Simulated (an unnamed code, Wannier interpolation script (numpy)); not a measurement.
# HfRu: Hall response under strain, part 2 of 2

Aim: follow the Hall conductivities of HfRu as the cell is strained.

unnamed code; PBE, plane waves, spinors with spin–orbit coupling; Wannier interpolation.

So far, spin Hall conductivity: step 4 (sums over the zone) 159; step 7 (interpolation on dense meshes) 181.

### 8. SCF on spinors, the unnamed code

Level of this step: PBE plane-wave DFT on spinors with spin-orbit coupling, PAW potentials (unnamed code).

The cell is changed (volume strain -0.060, counted from the unstrained cell), and the chain is run anew.

The cell differs from the one that the last finished run ended in (a 3.200 → 3.167 Å, b 3.200 → 3.167 Å, c 3.200 → 3.167 Å).

Contents of input.yaml:

```yaml
crystal:
  lattice:
    - [3.16700189, 0.0, 0.0]
    - [0.0, 3.16700189, 0.0]
    - [0.0, 0.0, 3.16700189]
  atoms:
    - { symbol: Hf, position: [0.0, 0.0, 0.0] }
    - { symbol: Ru, position: [0.5, 0.5, 0.5] }
kpoints:
  mp_grid: { grid: [7, 7, 7] }
  band_path:
    path:
      - [0.0, 0.0, 0.0]
      - [0.0, 0.5, 0.0]
      - [0.5, 0.5, 0.0]
      - [0.0, 0.0, 0.0]
      - [0.5, 0.5, 0.5]
      - [0.0, 0.5, 0.0]
    npoints: 15
scf:
  occupations: { method: fermi_dirac, width: 0.05 }
  n_extra_bands: 26
  max_iter: 120
hamiltonian:
  xc: pbe
magnetization:
  noncollinear: true
  spin_orbit: true
output:
  write_bands: true
  eigenvalues: true
checkpoint:
  write: ck
```

Launch:

```sh
$ dft run input.yaml --threads 2 --pin off --max-ram 5120MiB --backend cpu --events-out ev --progress --plain --runs-dir out
```

Numbers of over 12 decimals in the logs are rounded to 6 here.

What it wrote:

```text
[...]
Crystal: 2 atoms, lattice volume = 31.765 Å³
Basis set: ecut = 420 eV, 619 PW (Γ)
Bands: 68, of which v1, the nominal top of the filled ones, is band 42 counted from 1 (41 counted from 0)
Symmetry: 48 space group operations + 48 with time reversal
[...]
k-points: 20 of 343
Projection manifold: j_resolved (fully-relativistic pseudo-atomic orbitals)
[...]
k-point 0: bands = [... 38 lower, 22.5687, 22.5687, 22.7955, 22.7955, 26.6399, 26.6399, 26.6399, 26.6399, ... 22 higher]
  k-point 1: bands = [... 38 lower, 22.6132, 22.6132, 22.8432, 22.8432, 26.0946, 26.0946, 26.8104, 26.8104, ... 22 higher]
  k-point 2: bands = [... 38 lower, 22.6169, 22.6169, 23.1222, 23.1222, 24.8169, 24.8169, 26.8290, 26.8290, ... 22 higher]
  k-point 19: bands = [... 38 lower, 22.4160, 22.4160, 22.4589, 22.4589, 24.8451, 24.8451, 24.8716, 24.8716, ... 22 higher]
[key lines of the parts left out:]
SCF converged after 10 iterations
Magnetization: |M| = 0.0000 μB,  M = (+0.0000, +0.0000, +0.0000) μB
Free energy (F): -21621.698580 eV
Fermi energy:    24.426786 eV
```

Run time: 18 s. Hardware: 2 threads of Arm Neoverse V1, shared host; peak memory 0.5 GiB; 36 s of CPU time.

Read from the output:

```
Fermi energy : 24.43 eV
```

The run, held to time reversal, converged; its Fermi energy lies at 24.43 eV on this program's zero.

### 9. Overlaps and projections

The Wannier step is made anew for this run.

Trial orbitals: Hf 6s, Hf 6p, Hf 5d, Ru 5s, Ru 5p and Ru 4d (36 spinor functions). The windows are counted from the Fermi energy of the run before: outer to 39.4 eV above it, frozen to 3.0 eV.

input.yaml, the sections that differ from step 8:

```yaml
kpoints:
  mp_grid: { grid: [7, 7, 7] }
checkpoint:
  read: ck
output:
  wannier:
    kmesh: [4, 4, 4]
    projections:
      - { species: Hf, l: s, shell: 6 }
      - { species: Hf, l: p, shell: 6 }
      - { species: Hf, l: d, shell: 5 }
      - { species: Ru, l: s, shell: 5 }
      - { species: Ru, l: p, shell: 5 }
      - { species: Ru, l: d, shell: 4 }
    seedname: w
    disentanglement: { window: [16.16, 63.8], frozen_window: [16.16, 27.43] }
# crystal, scf, hamiltonian, magnetization: as in step 8
```

What it wrote:

```text
[...]
Crystal: 2 atoms, lattice volume = 31.765 Å³
Basis set: ecut = 420 eV, 619 PW (Γ)
Bands: 68, of which v1, the nominal top of the filled ones, is band 42 counted from 1 (41 counted from 0)
Symmetry: 48 space group operations + 48 with time reversal
[...]
k-points: 20 of 343
Projection manifold: j_resolved (fully-relativistic pseudo-atomic orbitals)
[...]
k-point 0: bands = [... 38 lower, 22.5687, 22.5687, 22.7955, 22.7955, 26.6399, 26.6399, 26.6399, 26.6399, ... 22 higher]
  k-point 1: bands = [... 38 lower, 22.6132, 22.6132, 22.8432, 22.8432, 26.0946, 26.0946, 26.8104, 26.8104, ... 22 higher]
  k-point 2: bands = [... 38 lower, 22.6169, 22.6169, 23.1222, 23.1222, 24.8169, 24.8169, 26.8290, 26.8290, ... 22 higher]
  k-point 19: bands = [... 38 lower, 22.4160, 22.4160, 22.4589, 22.4589, 24.8451, 24.8451, 24.8716, 24.8716, ... 22 higher]
[key lines of the parts left out:]
SCF converged after 2 iterations
Magnetization: |M| = 0.0000 μB,  M = (+0.0000, +0.0000, +0.0000) μB
Free energy (F): -21621.698580 eV
Fermi energy:    24.426786 eV
```

Elapsed: 32 s, on 2 threads; peak memory 0.74 GiB; 61 s of CPU time.

The run warns that some states missed the solver's threshold; the test on the path below shows whether that reached the model.

The run wrote the overlaps, projections and energies for the next step.

### 10. Sums over the zone

The script again builds its own model from the overlaps and sums it.

Contents of berry.in:

```
seed = w
model = projections
fermi_energy = 24.42679
temperature = 300
threads = 2
electrons = 12
meshes = 20 20 20  44 44 44  68 68 68
reduce_mesh = true
outer_window = 16.16 62.58
frozen_window = 16.16 27.43
subspace_iterations = 15
spread_steps = 150
start = atomic
l_leaves_out = 2 5  # p shells of the metals
broadening = 0.1
bands_file = bands.tsv
path = 0 0 0  0 0.5 0  0.5 0.5 0  0 0 0  0.5 0.5 0.5  0 0.5 0
check_window = 1.5
```

Launch:

```sh
$ python berry.py berry.in
```

What it wrote:

```text
Wannier interpolation of Berry-phase quantities

 bands 102, functions 36, k-points 64 (4 4 4), neighbours 6
 states in the outer window: 60 to 70; frozen: 16 to 20
 subspace: Omega_I = 33.6861 A^2 after 15 iterations; least singular value of the projections 3.17e-02; spread descent 150 steps; share on the trial orbitals 0.9866
 total spread 40.5612 A^2
   n      centre (A)                     spread (A^2)
   1   -0.9031    0.0000    0.0000     1.2858
   2   -0.9031   -0.0001    0.0000     1.2858
   3    0.0000    0.0000    0.9031     1.2858
   4    0.0000    0.0000    0.9031     1.2858
   5    0.9031    0.0000    0.0000     1.2858
   6    0.9031   -0.0001    0.0000     1.2857
[...]
sums are averaged over 96 operations of the point group (48 with time reversal)
 Fermi level of the model for 12 electrons at 300 K: 24.4660 eV (+39 meV from the typed one)

 bands on the path within 1.5 eV of the Fermi level: miss against the run's own, r.m.s. 37.2 meV, largest 178 meV (566 levels)
 model ready after 20 s

 anomalous Hall conductivity at the Fermi level (S/cm)
   mesh            T = 0: yz          zx          xy    |  T: yz          zx          xy       seconds   points summed
   20   20   20          0.0         0.0         0.0  |         0.0         0.0         0.0      13.3      8000
   44   44   44          0.0         0.0         0.0  |         0.0         0.0         0.0       5.9      3584
   68   68   68          0.0         0.0         0.0  |         0.0         0.0         0.0      17.1     10560
 mesh 20 20 20: spin Hall z:xy x:yz y:zx     177.1     177.1     177.1; orbital    2787.5    2787.5    2787.5; Nernst   0.000   0.000   0.000
 mesh 44 44 44: spin Hall z:xy x:yz y:zx     186.9     186.9     186.9; orbital    2766.2    2766.2    2766.2; Nernst   0.000   0.000   0.000
 mesh 68 68 68: spin Hall z:xy x:yz y:zx     171.0     171.0     171.0; orbital    2751.4    2751.4    2751.4; Nernst   0.000   0.000   0.000
 largest part removed by the averaging on the shifted mesh 20 20 20 (noise of model and mesh): ahc 0, shc 75, ohc 88

 at the Fermi level, T = 300 K: states below 12.000, density of states 0.412 /eV a cell
[...]
plasma energies xx yy zz (eV):    4.598    4.598    4.598
[...]
spin Hall conductivity ((hbar/e) S/cm); rows current, columns field
   x         0.0        0.0        0.0
             0.0        0.0      171.0
             0.0     -171.0        0.0
   y         0.0        0.0     -171.0
             0.0        0.0        0.0
           171.0        0.0        0.0
   z         0.0      171.0        0.0
          -171.0        0.0        0.0
             0.0        0.0        0.0
 orbital (atom-centred) Hall conductivity ((hbar/e) S/cm); rows current, columns field
   x         0.0        0.0        0.0
             0.0        0.0     2751.4
             0.0    -2751.4        0.0
   y         0.0        0.0    -2751.4
             0.0        0.0        0.0
          2751.4        0.0        0.0
   z         0.0     2751.4        0.0
         -2751.4        0.0        0.0
             0.0        0.0        0.0
[...]
done after 56 s
```

The job ended after 56 s (2 threads; peak memory 0.45 GiB; 95 s of CPU time).

Counting electrons on the dense mesh moves the Fermi energy by +39 meV from the typed one; the mesh and smearing of the self-consistent run and the miss of the model all enter. All sums of the script use the moved value.

The model follows the run's bands within 1.5 eV of the Fermi energy to 37 meV r.m.s. and 178 meV at worst, inside the 50 and 400 meV that were set as limits.

On the meshes from coarse to fine the spin Hall component z:xy at 300 K reads 177, 187 and 171 (hbar/e) S/cm. The last step changes it by about 9 %.

### 11. Side by side

```csv
run,spin Hall conductivity ((hbar/e) S/cm),"miss along the path near the Fermi energy, r.m.s. (eV)",core-minutes
unstrained,159,0.0335,3.2
volume strain -0.030,181,0.0416,3.6
volume strain -0.060,171,0.0372,3.6
```

The runs together, line z:xy. Spin Hall conductivity, z:xy against shift of the Fermi energy, zero at the neutral filling; values in (hbar/e) S/cm:

```csv
shift of the Fermi energy (eV),unstrained,volume strain -0.030,volume strain -0.060
-1.50,-7.6,35.4,62.5
-1.40,3.5,58.2,83.6
-1.30,35,86.9,105
-1.20,63.3,102,114
-1.10,75.2,112,123
-1.00,84.9,126,136
-0.90,98.6,131,131
-0.80,104,131,132
-0.65,110,135,134
-0.55,114,138,137
-0.45,118,141,140
-0.35,123,145,144
-0.25,129,150,148
-0.15,136,157,154
-0.05,145,165,161
0.00,159,181,171
0.05,184,199,186
0.15,208,222,211
0.25,263,271,252
0.35,355,350,320
0.45,530,497,442
0.55,636,691,679
0.65,558,660,738
0.80,529,584,616
0.90,459,489,551
1.00,512,472,491
1.10,622,551,539
1.20,632,601,642
1.30,524,541,698
1.40,409,500,630
1.50,288,436,559
```

The three components z:xy, x:yz and y:zx, in (ħ/e) S/cm:

```csv
run,z:xy,x:yz,y:zx
unstrained,159,159,159
volume strain -0.030,181,181,181
volume strain -0.060,171,171,171
```

### 12. Outcome

```yaml
spin_hall_conductivity_z_xy_unstrained: 159 (hbar/e) S/cm
spin_hall_conductivity_z_xy_volume_strain_minus_0p030: 181 (hbar/e) S/cm
spin_hall_conductivity_z_xy_volume_strain_minus_0p060: 171 (hbar/e) S/cm
```

What this shows: The three components, equal by symmetry, span 159 to 181 (ħ/e) S/cm over the 3 runs whose values stand. Atoms moved with the cell and were not relaxed. The key l_leaves_out is set in some of the runs alone, so the orbital Hall values in their logs rest on different operators. Only the intrinsic part is computed; wherever there are carriers, scattering adds side-jump and skew parts of either sign.

[Logs and program files are shortened in this print: banners, set-up blocks, solver, clock and traceback lines can be left out without a mark of their own.]

[Logs are printed without paths, hosts, clocks, repeated set-up lines and the standing remarks that a program may print on its own settings, such as how far it seeks lower states.]

[Hosts, paths, dates, database ids (printed as entryN), source tags and the programs' standing remarks are cut or masked in the printed files.]

[Where a cell is said to come from a database of computed structures, the database is the Materials Project.]

[Lattice constants of own cells that a recipe calls measured were typed without a cited source.]
